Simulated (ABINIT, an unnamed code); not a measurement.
An input for ABINIT 10.8.3 (HgS (Cinnabar)):

```
acell 3*1.0 Angstrom
rprim 
  4.145000000008 -0.000000000002 0.000000000000
  -2.072500000002 3.589675298694 0.000000000000
  0.000000000000 0.000000000000 9.496000000000
ntypat 2
znucl 80 16
natom 6
typat 1 1 1 2 2 2
xred 
  0.719800000000 0.000000000000 0.666666666667
  0.000000000000 0.719800000000 0.333333333333
  0.280200000000 0.280200000000 -0.000000000000
  0.488900000000 0.000000000000 0.166666666667
  0.000000000000 0.488900000000 0.833333333333
  0.511100000000 0.511100000000 0.500000000000
pp_dirpath "pseudos"
pseudos "Hg.upf, S.upf"
ecut 29
ngkpt 3 3 2
nshiftk 1
shiftk 0 0 0
kptopt 1
chksymbreak 0
istwfk *1
occopt 1
irdwfk 1
optdriver 99
bs_calctype 1
mbpt_sciss 0.861 eV
bs_loband 33
nband 43
bs_exchange_term 1
bs_coulomb_term 11
bs_coupling 1
bs_algorithm 1
bs_freq_mesh 0 6 0.05 eV
zcut 0.15 eV
ecuteps 4
ecutwfn 14.5
inclvkb 2
irdscr 1
indata_prefix "in"
outdata_prefix "out"
tmpdata_prefix "tmp"
```

```sh
OMP_NUM_THREADS=1 mpirun -n 16 abinit run.abi > log
```

Question: Estimate wall time and host memory on 16 MPI ranks of AMD EPYC 7R43, shared host.

It took 20 s; on shared hardware allow 10 s to 40 s. Peak host memory was 1.9 GiB.

The matrix is small, so building the kernel's matrix elements and any screening outweighs its diagonalisation.

[Paths, hosts, dates, memory and timing lines, banners, echoed tables and standing remarks are left out of the program output.]

[Logs are printed without paths, hosts, clocks, repeated set-up lines and the standing remarks that a program may print on its own settings, such as how far it seeks lower states.]

[Runs of the session that timed out or met a known fault of the program may be left out.]

[Hosts, paths, dates, database ids (printed as entryN), source tags and the programs' standing remarks are cut or masked in the printed files.]

[G0W0 gaps are taken among the corrected bands and points alone; a level outside them can change the order at an edge.]

[Where the unnamed code stands beside ABINIT at settings called matched, ABINIT's density can come from a denser mesh and the files from another edition; pairs whose starting gaps differed by over 0.03 eV were left out, so agreement reads better than it is.]
